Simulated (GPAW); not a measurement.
Planning a run of GPAW 26.7.0 on WSe2 (P6_3/mmc). The input:

```python
import json
import numpy as np
from gpaw.mpi import world
from gpaw.response.g0w0 import G0W0

gw = G0W0('full.gpw',
    filename='gw',
    kpts=[0, 2, 4],
    bands=(24, 28),
    ecut=np.float64(162.159),
    integrate_gamma='WS',
    ppa=True,
    ecut_extrapolation=True)
gw.calculate()
res = {mode: {k: v for k, v in r.items() if k != 'sigma_eskwn'}
       for mode, r in gw.all_results.items()}

if world.rank == 0:
    with open('result.json', 'w') as f:
        json.dump(res, f, default=lambda x: x.tolist())
```

The database entry behind the starting cell differs from later determinations by our own check (a about 0.2 % long), so it need not match the best structure at ambient conditions.

```sh
mpirun -n 4 gpaw python run.py
```

The stored states that it reads are on a 6×6×1 mesh. It takes space group P6_3/mmc (No. 194, hexagonal). The conventional cell has a = 3.257 Å, b = 3.257 Å, c = 12.970 Å, α = 90.00°, β = 90.00°, γ = 120.00°. Nearest to W lie 6 Se at 2.52 Å. Nearest to Se lie 3 W at 2.52 Å. Farther neighbours and most contacts between anions are not listed.

Question: Estimate wall time and host memory on 4 MPI ranks of AMD EPYC 9R45, shared host.

It took 19 min; on shared hardware allow 9.3 min to 37 min. Peak host memory was 2.4 GiB.

The screening grows as filled bands × empty bands × pairs of k points, times the square of the screening basis for the matrix.

[Paths, hosts, dates, memory and timing lines, banners, echoed tables and standing remarks are left out of the program output.]

[Logs are printed without paths, hosts, clocks, repeated set-up lines and the standing remarks that a program may print on its own settings, such as how far it seeks lower states.]

[Runs of the session that timed out or met a known fault of the program may be left out.]

[Hosts, paths, dates, database ids (printed as entryN), source tags and the programs' standing remarks are cut or masked in the printed files.]
